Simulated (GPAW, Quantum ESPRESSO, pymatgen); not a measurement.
# PbSe (Clausthalite): is the PBE cell converged?

A determination of PbSe (Clausthalite) (doi:10.1107/S0108270187091509, 1987; from the Crystallography Open Database) has the symmetry Fm-3m by its coordinates and, in the standard setting, a = 6.1213 Å, at 298 K. Of 1 other database entry left by a screen for date, conditions and known doubts (one for each paper, copies merged, outliers from papers on other subjects dropped), 1 agrees within 0.3 % on the edges; its volume differs by +0.1 %. An edge of 6.124 Å at 300 K is reported in pmc:6486597. The calculations give a static lattice, without the thermal and zero-point expansion that the measured cell holds, so a cell somewhat smaller than measured can be the better one. Before PBE is judged against this, how far do numerical settings and the program move its result?

Program: Quantum ESPRESSO 7.5. Level of theory: plane-wave DFT, scalar-relativistic, without spin-orbit coupling; levels PBE, program as each step says. Results are calculated unless marked as measured.

### 1. Starting point

Symmetry: Fm-3m, No. 225, cubic system. Conventional cell: a = 6.121 Å, b = 6.121 Å, c = 6.121 Å, α = 90.00°, β = 90.00°, γ = 90.00°. Pb has 6 Se at 3.06 Å nearest. Se has 6 Pb at 3.06 Å nearest. Farther neighbours and most contacts between anions are not listed.

As a file:

```cif
data_structure
_symmetry_space_group_name_H-M 'Fm-3m'
_symmetry_Int_Tables_number 225
_cell_length_a 6.1213
_cell_length_b 6.1213
_cell_length_c 6.1213
_cell_angle_alpha 90.000
_cell_angle_beta 90.000
_cell_angle_gamma 90.000
_cell_volume 229.37
loop_
_atom_site_label
_atom_site_type_symbol
_atom_site_symmetry_multiplicity
_atom_site_Wyckoff_symbol
_atom_site_fract_x
_atom_site_fract_y
_atom_site_fract_z
_atom_site_occupancy
Pb1 Pb 4 a 0.00000 0.00000 0.00000 1
Se1 Se 4 b 0.50000 0.00000 0.00000 1
```

### 2. PBE, the base run (Quantum ESPRESSO, GBRV 1.5 ultrasoft)

PBE is the base level; it sets the cell against which the other runs are read. The cutoff is 544 eV.

File pw.in:

```
&control
  calculation = 'vc-relax'
  pseudo_dir = './'
  outdir = './tmp'
  disk_io = 'none'
  tstress = .true.
  tprnfor = .true.
  forc_conv_thr = 3.89e-04
  etot_conv_thr = 1.0e-4
  nstep = 60
/
&system
  ibrav = 0
  nat = 2
  ntyp = 2
  ecutwfc = 40
  ecutrho = 240
  occupations = 'smearing'
  smearing = 'fd'
  degauss = 0.00367
/
&electrons
  conv_thr = 1.0e-08
  mixing_beta = 0.4
  electron_maxstep = 120
/
&ions
/
&cell
  press_conv_thr = 0.15
/
ATOMIC_SPECIES
  Pb 207.200 pb_pbe_v1.uspp.F.UPF
  Se 78.971 se_pbe_v1.uspp.F.UPF
CELL_PARAMETERS angstrom
  0.00000000 3.06065000 3.06065000
  3.06065000 0.00000000 3.06065000
  3.06065000 3.06065000 0.00000000
ATOMIC_POSITIONS crystal
  Pb 0.00000000 0.00000000 0.00000000
  Se 0.50000000 0.50000000 0.50000000
K_POINTS automatic
  8 8 8 0 0 0
```

Run with:

```bash
$ OMP_NUM_THREADS=1 mpirun -n 4 pw.x -nk 4 -in pw.in > pw.x.log
```

The log of the run:

```text
Program PWSCF v.7.5 starts

     This program is part of the open-source Quantum ESPRESSO suite
     for quantum simulation of materials; please cite
         "P. Giannozzi et al., J. Phys.:Condens. Matter 21 395502 (2009);
         "P. Giannozzi et al., J. Phys.:Condens. Matter 29 465901 (2017);
         "P. Giannozzi et al., J. Chem. Phys. 152 154105 (2020);
          URL
     in publications or presentations arising from this work. More details at

     Parallel version (MPI & OpenMP), running on       4 processor cores
     Number of MPI processes:                 4
     Threads/MPI process:                     1

     MPI processes distributed on     1 nodes
     280667 MiB available memory on the printing compute node when the environment starts

     Current dimensions of program PWSCF are:
     Max number of different atomic species (ntypx) = 10
     Max number of k-points (npk) =  40000
     Max angular momentum in pseudopotentials (lmaxx) =  4
     Message from routine setup:
     using ibrav=0 with symmetry is DISCOURAGED, use correct ibrav instead

     K-points division:     npool     =       4
     Subspace diagonalization in iterative solution of the eigenvalue problem:
     a serial algorithm will be used

     G-vector sticks info
     --------------------
     sticks:   dense  smooth     PW     G-vecs:    dense   smooth      PW
     Sum        1111     745    223                24309    13323    2229

     Using Slab Decomposition

     bravais-lattice index     =            0
     lattice parameter (alat)  =       8.1795  a.u.
     unit-cell volume          =     386.9614 (a.u.)^3
     number of atoms/cell      =            2
     number of atomic types    =            2
     number of electrons       =        20.00
     number of Kohn-Sham states=           14
     kinetic-energy cutoff     =      40.0000  Ry
     charge density cutoff     =     240.0000  Ry
     scf convergence threshold =      1.0E-08
     mixing beta               =       0.4000
     number of iterations used =            8  plain     mixing
     energy convergence thresh.=      1.0E-04
     force convergence thresh. =      3.9E-04
     press convergence thresh. =      1.5E-01
     Exchange-correlation= SLA  PW   PBE  PBE
                           (   1   4   3   4   0   0   0)
     nstep                     =           60

     celldm(1)=   8.179515  celldm(2)=   0.000000  celldm(3)=   0.000000
     celldm(4)=   0.000000  celldm(5)=   0.000000  celldm(6)=   0.000000

     crystal axes: (cart. coord. in units of alat)
               a(1) = (   0.000000   0.707107   0.707107 )
               a(2) = (   0.707107   0.000000   0.707107 )
               a(3) = (   0.707107   0.707107   0.000000 )

     reciprocal axes: (cart. coord. in units 2 pi/alat)
               b(1) = ( -0.707107  0.707107  0.707107 )
               b(2) = (  0.707107 -0.707107  0.707107 )
               b(3) = (  0.707107  0.707107 -0.707107 )

     PseudoPot. # 1 for Pb read from file:
     ./pb_pbe_v1.uspp.F.UPF
     Pseudo is Ultrasoft + core correction, Zval = 14.0
     Generated by new atomic code, or converted to UPF format
     Using radial grid of  899 points,  6 beta functions with:
                l(1) =   0
                l(2) =   0
                l(3) =   1
                l(4) =   1
                l(5) =   2
                l(6) =   2
     Q(r) pseudized with  6 coefficients,  rinner =    1.000   1.000   1.000
                                                       1.000   1.000

     PseudoPot. # 2 for Se read from file:
     ./se_pbe_v1.uspp.F.UPF
     Pseudo is Ultrasoft + core correction, Zval =  6.0
     Generated by new atomic code, or converted to UPF format
     Using radial grid of  877 points,  6 beta functions with:
                l(1) =   0
                l(2) =   0
                l(3) =   1
                l(4) =   1
[...]
Q(r) pseudized with  8 coefficients,  rinner =    1.300   1.300   1.300
                                                       1.300   1.300

     atomic species   valence    mass     pseudopotential
     Pb               14.00   207.20000     Pb( 1.00)
     Se                6.00    78.97100     Se( 1.00)

     48 Sym. Ops., with inversion, found

   Cartesian axes

     site n.     atom                  positions (alat units)
         1        Pb     tau(   1) = (   0.0000000   0.0000000   0.0000000  )
         2        Se     tau(   2) = (   0.7071068   0.7071068   0.7071068  )

     number of k points=    29  Fermi-Dirac smearing, width (Ry)=  0.0037
     [... k-point list left out ...]

     Dense  grid:    24309 G-vectors     FFT dimensions: (  45,  45,  45)

     Smooth grid:    13323 G-vectors     FFT dimensions: (  36,  36,  36)

     Estimated max dynamical RAM per process >      44.86 MB

     Estimated total dynamical RAM >     161.65 MB

     Check: negative core charge=   -0.000003

     Initial potential from superposition of free atoms

     starting charge      19.9976, renormalised to      20.0000

     negative rho (up, down):  1.543E-02 0.000E+00
     Starting wfcs are   13 randomized atomic wfcs +    1 random wfcs

     total cpu time spent up to now is        1.7 secs

     per-process dynamical memory:    42.3 Mb

[...]
celldm(1)=   8.179515  celldm(2)=   0.000000  celldm(3)=   0.000000
     celldm(4)=   0.000000  celldm(5)=   0.000000  celldm(6)=   0.000000

     crystal axes: (cart. coord. in units of alat)
               a(1) = (   0.000000   0.717672   0.717672 )
               a(2) = (   0.717672  -0.000000   0.717672 )
               a(3) = (   0.717672   0.717672  -0.000000 )

     reciprocal axes: (cart. coord. in units 2 pi/alat)
               b(1) = ( -0.696697  0.696697  0.696697 )
               b(2) = (  0.696697 -0.696697  0.696697 )
               b(3) = (  0.696697  0.696697 -0.696697 )

     PseudoPot. # 1 for Pb read from file:
     ./pb_pbe_v1.uspp.F.UPF
     Pseudo is Ultrasoft + core correction, Zval = 14.0
     Generated by new atomic code, or converted to UPF format
     Using radial grid of  899 points,  6 beta functions with:
[...]
Q(r) pseudized with  6 coefficients,  rinner =    1.000   1.000   1.000
                                                       1.000   1.000

     PseudoPot. # 2 for Se read from file:
     ./se_pbe_v1.uspp.F.UPF
     Pseudo is Ultrasoft + core correction, Zval =  6.0
     Generated by new atomic code, or converted to UPF format
     Using radial grid of  877 points,  6 beta functions with:
[...]
l(2) =   0
                l(3) =   1
                l(4) =   1
                l(5) =   2
                l(6) =   2
     Q(r) pseudized with  8 coefficients,  rinner =    1.300   1.300   1.300
                                                       1.300   1.300

     atomic species   valence    mass     pseudopotential
     Pb               14.00   207.20000     Pb( 1.00)
     Se                6.00    78.97100     Se( 1.00)

     48 Sym. Ops., with inversion, found

   Cartesian axes

     site n.     atom                  positions (alat units)
         1        Pb     tau(   1) = (  -0.0000000   0.0000000  -0.0000000  )
         2        Se     tau(   2) = (   0.7176719   0.7176719   0.7176719  )

     number of k points=    29  Fermi-Dirac smearing, width (Ry)=  0.0037
     [... k-point list left out ...]

     Dense  grid:    25509 G-vectors     FFT dimensions: (  45,  45,  45)

     Smooth grid:    13803 G-vectors     FFT dimensions: (  36,  36,  36)

     Estimated max dynamical RAM per process >      46.88 MB

     Estimated total dynamical RAM >     168.82 MB

     Check: negative core charge=   -0.000003

     Initial potential from superposition of free atoms

     starting charge      19.9976, renormalised to      20.0000

[...]
Starting wfcs are   13 randomized atomic wfcs +    1 random wfcs

[...]
per-process dynamical memory:    43.9 Mb

     Self-consistent Calculation

[...]
c_bands:  2 eigenvalues not converged
     c_bands:  1 eigenvalues not converged
[...]
total energy              =    -207.84266229 Ry
[...]
iteration #  5     ecut=    40.00 Ry     beta= 0.40
     Davidson diagonalization with overlap
     ethr =  4.89E-08,  avg # of iterations =  8.3

[...]
total cpu time spent up to now is       38.2 secs

     total energy              =    -207.84267259 Ry
     estimated scf accuracy    <       0.00000209 Ry

     iteration #  6     ecut=    40.00 Ry     beta= 0.40
     Davidson diagonalization with overlap
     ethr =  1.05E-08,  avg # of iterations =  3.4

[...]
total cpu time spent up to now is       38.9 secs

     total energy              =    -207.84267322 Ry
     estimated scf accuracy    <       0.00000022 Ry

     iteration #  7     ecut=    40.00 Ry     beta= 0.40
     Davidson diagonalization with overlap
     ethr =  1.08E-09,  avg # of iterations =  5.6

     negative rho (up, down):  1.523E-02 0.000E+00

     total cpu time spent up to now is       39.8 secs

     total energy              =    -207.84267337 Ry
     estimated scf accuracy    <          2.7E-09 Ry

     iteration #  8     ecut=    40.00 Ry     beta= 0.40
     Davidson diagonalization with overlap
     ethr =  1.36E-11,  avg # of iterations =  7.1

     negative rho (up, down):  1.523E-02 0.000E+00

     total cpu time spent up to now is       40.9 secs

     total energy              =    -207.84267338 Ry
     estimated scf accuracy    <          2.5E-09 Ry

     iteration #  9     ecut=    40.00 Ry     beta= 0.40
     Davidson diagonalization with overlap
     ethr =  1.24E-11,  avg # of iterations =  2.0

     negative rho (up, down):  1.523E-02 0.000E+00

     total cpu time spent up to now is       41.5 secs

     End of self-consistent calculation
     [... eigenvalues left out ...]
     the Fermi energy is     7.7012 ev

!    total energy              =    -207.84267339 Ry
     estimated scf accuracy    <          4.3E-11 Ry
     smearing contrib. (-TS)   =      -0.00000794 Ry
     internal energy E=F+TS    =    -207.84266545 Ry

     The total energy is F=E-TS. E is the sum of the following terms:
     one-electron contribution =     -42.09215734 Ry
     hartree contribution      =      33.50504016 Ry
     xc contribution           =     -93.06143304 Ry
     ewald contribution        =    -106.19411523 Ry

     convergence has been achieved in   9 iterations

     negative rho (up, down):  1.523E-02 0.000E+00

     Forces acting on atoms (cartesian axes, Ry/au):

     atom    1 type  1   force =    -0.00000000   -0.00000000    0.00000000
     atom    2 type  2   force =     0.00000000    0.00000000   -0.00000000

     Total force =     0.000000     Total SCF correction =     0.000000

     Computing stress (Cartesian axis) and pressure

     negative rho (up, down):  1.523E-02 0.000E+00
          total   stress  (Ry/bohr**3)                   (kbar)     P=       -0.04
  -0.00000027   0.00000000   0.00000000           -0.04        0.00        0.00
   0.00000000  -0.00000027   0.00000000            0.00       -0.04        0.00
   0.00000000   0.00000000  -0.00000027            0.00        0.00       -0.04

     Message from routine punch:
     Nothing written, as per user request (disk_io='none')

     [... timings left out ...]
=------------------------------------------------------------------------------=
   JOB DONE.
=------------------------------------------------------------------------------=
```

Run time: 43 s. Hardware: 4 MPI ranks of Arm Neoverse N1, shared host; peak memory 0.33 GiB; 2.9 min of CPU time.

The steps of the relaxation:

```csv
step,energy less that of the first step (eV),largest force (eV/Å),volume (Å³)
1,0.0000,0.0000,57.34
2,-0.0083,0.0000,58.02
3,-0.0144,0.0000,58.76
4,-0.0179,0.0000,59.90
5,-0.0179,0.0000,59.95
6,-0.0183,0.0000,59.95
```

```csv
"conventional cell, symmetrised",before,after,change
a (Å),6.121,6.213,+1.5 %
b (Å),6.121,6.213,+1.5 %
c (Å),6.121,6.213,+1.5 %
volume (Å³/atom),28.67,29.98,+4.5 %
```

The relaxed structure:

```xyz
2
Lattice="0.0000 3.1064 3.1064 3.1064 0.0000 3.1064 3.1064 3.1064 0.0000" Properties=species:S:1:pos:R:3 pbc="T T T"
Pb    0.0000    0.0000    0.0000
Se    3.1064    3.1064    3.1064
```

Quantum ESPRESSO ends a cell relaxation with one calculation on a basis chosen anew, whose energy isn't comparable with those of the walk. The program keeps the symmetry of the start, so no distortion to lower symmetry was tested.

Conventional cell: a = 6.2128 Å (+1.49 %); volume 29.975 Å³ an atom.

PBE: volume error +4.5 %.

### 3. PBE, cutoff 735 eV

This run takes the base input with another plane-wave cutoff, for wavefunctions and density alike. Stress converges more slowly with the basis than energy does, so cells feel a low cutoff first.

pw.in, as its differences from that of step 2:

```diff
@@ -15,4 +15,4 @@
   ntyp = 2
-  ecutwfc = 40
-  ecutrho = 240
+  ecutwfc = 54
+  ecutrho = 324
   occupations = 'smearing'
```

The log of the run:

```text
[banner, memory and clock lines left out]
Program PWSCF v.7.5 starts

          URL

     Message from routine setup:
     using ibrav=0 with symmetry is DISCOURAGED, use correct ibrav instead

     G-vector sticks info

     bravais-lattice index     =            0
     lattice parameter (alat)  =       8.1795  a.u.
     unit-cell volume          =     386.9614 (a.u.)^3
     number of atoms/cell      =            2
[...]
Computing stress (Cartesian axis) and pressure

     negative rho (up, down):  1.403E-02 0.000E+00
          total   stress  (Ry/bohr**3)                   (kbar)     P=        0.07
[...]
0.00000000   0.00000046   0.00000000            0.00        0.07        0.00
  -0.00000000   0.00000000   0.00000046           -0.00        0.00        0.07

     Message from routine punch:
     Nothing written, as per user request (disk_io='none')

     [... timings left out ...]
[key lines of the parts left out:]
!    total energy              =    -207.84310747 Ry
the Fermi energy is     7.7003 ev
convergence has been achieved in   9 iterations
```

Run time: 57 s. Hardware: 4 MPI ranks; peak memory 0.41 GiB.

Conventional cell: a = 6.2129 Å (+1.50 %); volume 29.977 Å³ an atom.

PBE, cutoff 735 eV: volume error +4.6 %, against +4.5 % for PBE; the edges move by 0.00 % at most.

### 4. PBE, k-mesh 6×6×6

This run takes the base input with another k-mesh, to see whether the cell has converged in Brillouin-zone sampling.

pw.in, as its differences from that of step 3:

```diff
@@ -15,4 +15,4 @@
   ntyp = 2
-  ecutwfc = 54
-  ecutrho = 324
+  ecutwfc = 40
+  ecutrho = 240
   occupations = 'smearing'
@@ -42,2 +42,2 @@
 K_POINTS automatic
-  8 8 8 0 0 0
+  6 6 6 0 0 0
```

The log of the run:

```text
[banner, memory and clock lines left out]
Program PWSCF v.7.5 starts

          URL

     Message from routine setup:
     using ibrav=0 with symmetry is DISCOURAGED, use correct ibrav instead

     G-vector sticks info

     bravais-lattice index     =            0
     lattice parameter (alat)  =       8.1795  a.u.
     unit-cell volume          =     386.9614 (a.u.)^3
     number of atoms/cell      =            2
[...]
Computing stress (Cartesian axis) and pressure

     negative rho (up, down):  1.523E-02 0.000E+00
          total   stress  (Ry/bohr**3)                   (kbar)     P=       -0.05
[...]
-0.00000000  -0.00000036  -0.00000000           -0.00       -0.05       -0.00
  -0.00000000   0.00000000  -0.00000036           -0.00        0.00       -0.05

     Message from routine punch:
     Nothing written, as per user request (disk_io='none')

     [... timings left out ...]
[key lines of the parts left out:]
!    total energy              =    -207.84284707 Ry
the Fermi energy is     7.7100 ev
convergence has been achieved in   9 iterations
```

Wall time 28 s (4 MPI ranks); peak memory 0.32 GiB.

Conventional cell: a = 6.2112 Å (+1.47 %); volume 29.953 Å³ an atom.

PBE, k-mesh 6×6×6: volume error +4.5 %, against +4.5 % for PBE; the edges move by 0.02 % at most.

### 5. PBE, cutoff 408 eV

This run takes the base input with another plane-wave cutoff, for wavefunctions and density alike. Stress converges more slowly with the basis than energy does, so cells feel a low cutoff first.

pw.in, as its differences from that of step 4:

```diff
@@ -15,4 +15,4 @@
   ntyp = 2
-  ecutwfc = 40
-  ecutrho = 240
+  ecutwfc = 30
+  ecutrho = 180
   occupations = 'smearing'
@@ -42,2 +42,2 @@
 K_POINTS automatic
-  6 6 6 0 0 0
+  8 8 8 0 0 0
```

The log of the run:

```text
[banner, memory and clock lines left out]
Program PWSCF v.7.5 starts

          URL

     Message from routine setup:
     using ibrav=0 with symmetry is DISCOURAGED, use correct ibrav instead

     G-vector sticks info

     bravais-lattice index     =            0
     lattice parameter (alat)  =       8.1795  a.u.
     unit-cell volume          =     386.9614 (a.u.)^3
     number of atoms/cell      =            2
[...]
Computing stress (Cartesian axis) and pressure

     negative rho (up, down):  1.730E-02 0.000E+00
          total   stress  (Ry/bohr**3)                   (kbar)     P=       -0.54
[...]
0.00000000  -0.00000364  -0.00000000            0.00       -0.54       -0.00
  -0.00000000  -0.00000000  -0.00000364           -0.00       -0.00       -0.54

     Message from routine punch:
     Nothing written, as per user request (disk_io='none')

     [... timings left out ...]
[key lines of the parts left out:]
!    total energy              =    -207.84219696 Ry
the Fermi energy is     7.6821 ev
convergence has been achieved in  10 iterations
```

Elapsed: 25 s, on 4 MPI ranks; peak memory 0.27 GiB; 99 s of CPU time.

Conventional cell: a = 6.2157 Å (+1.54 %); volume 30.018 Å³ an atom.

PBE, cutoff 408 eV: volume error +4.7 %, against +4.5 % for PBE; the edges move by 0.05 % at most.

(Continued in part 2 of 2.)

[Logs are printed without paths, hosts, clocks, repeated set-up lines and the standing remarks that a program may print on its own settings, such as how far it seeks lower states.]

[Hosts, paths, dates, database ids (printed as entryN), source tags and the programs' standing remarks are cut or masked in the printed files.]

[Quantum ESPRESSO's closing line is left out.]
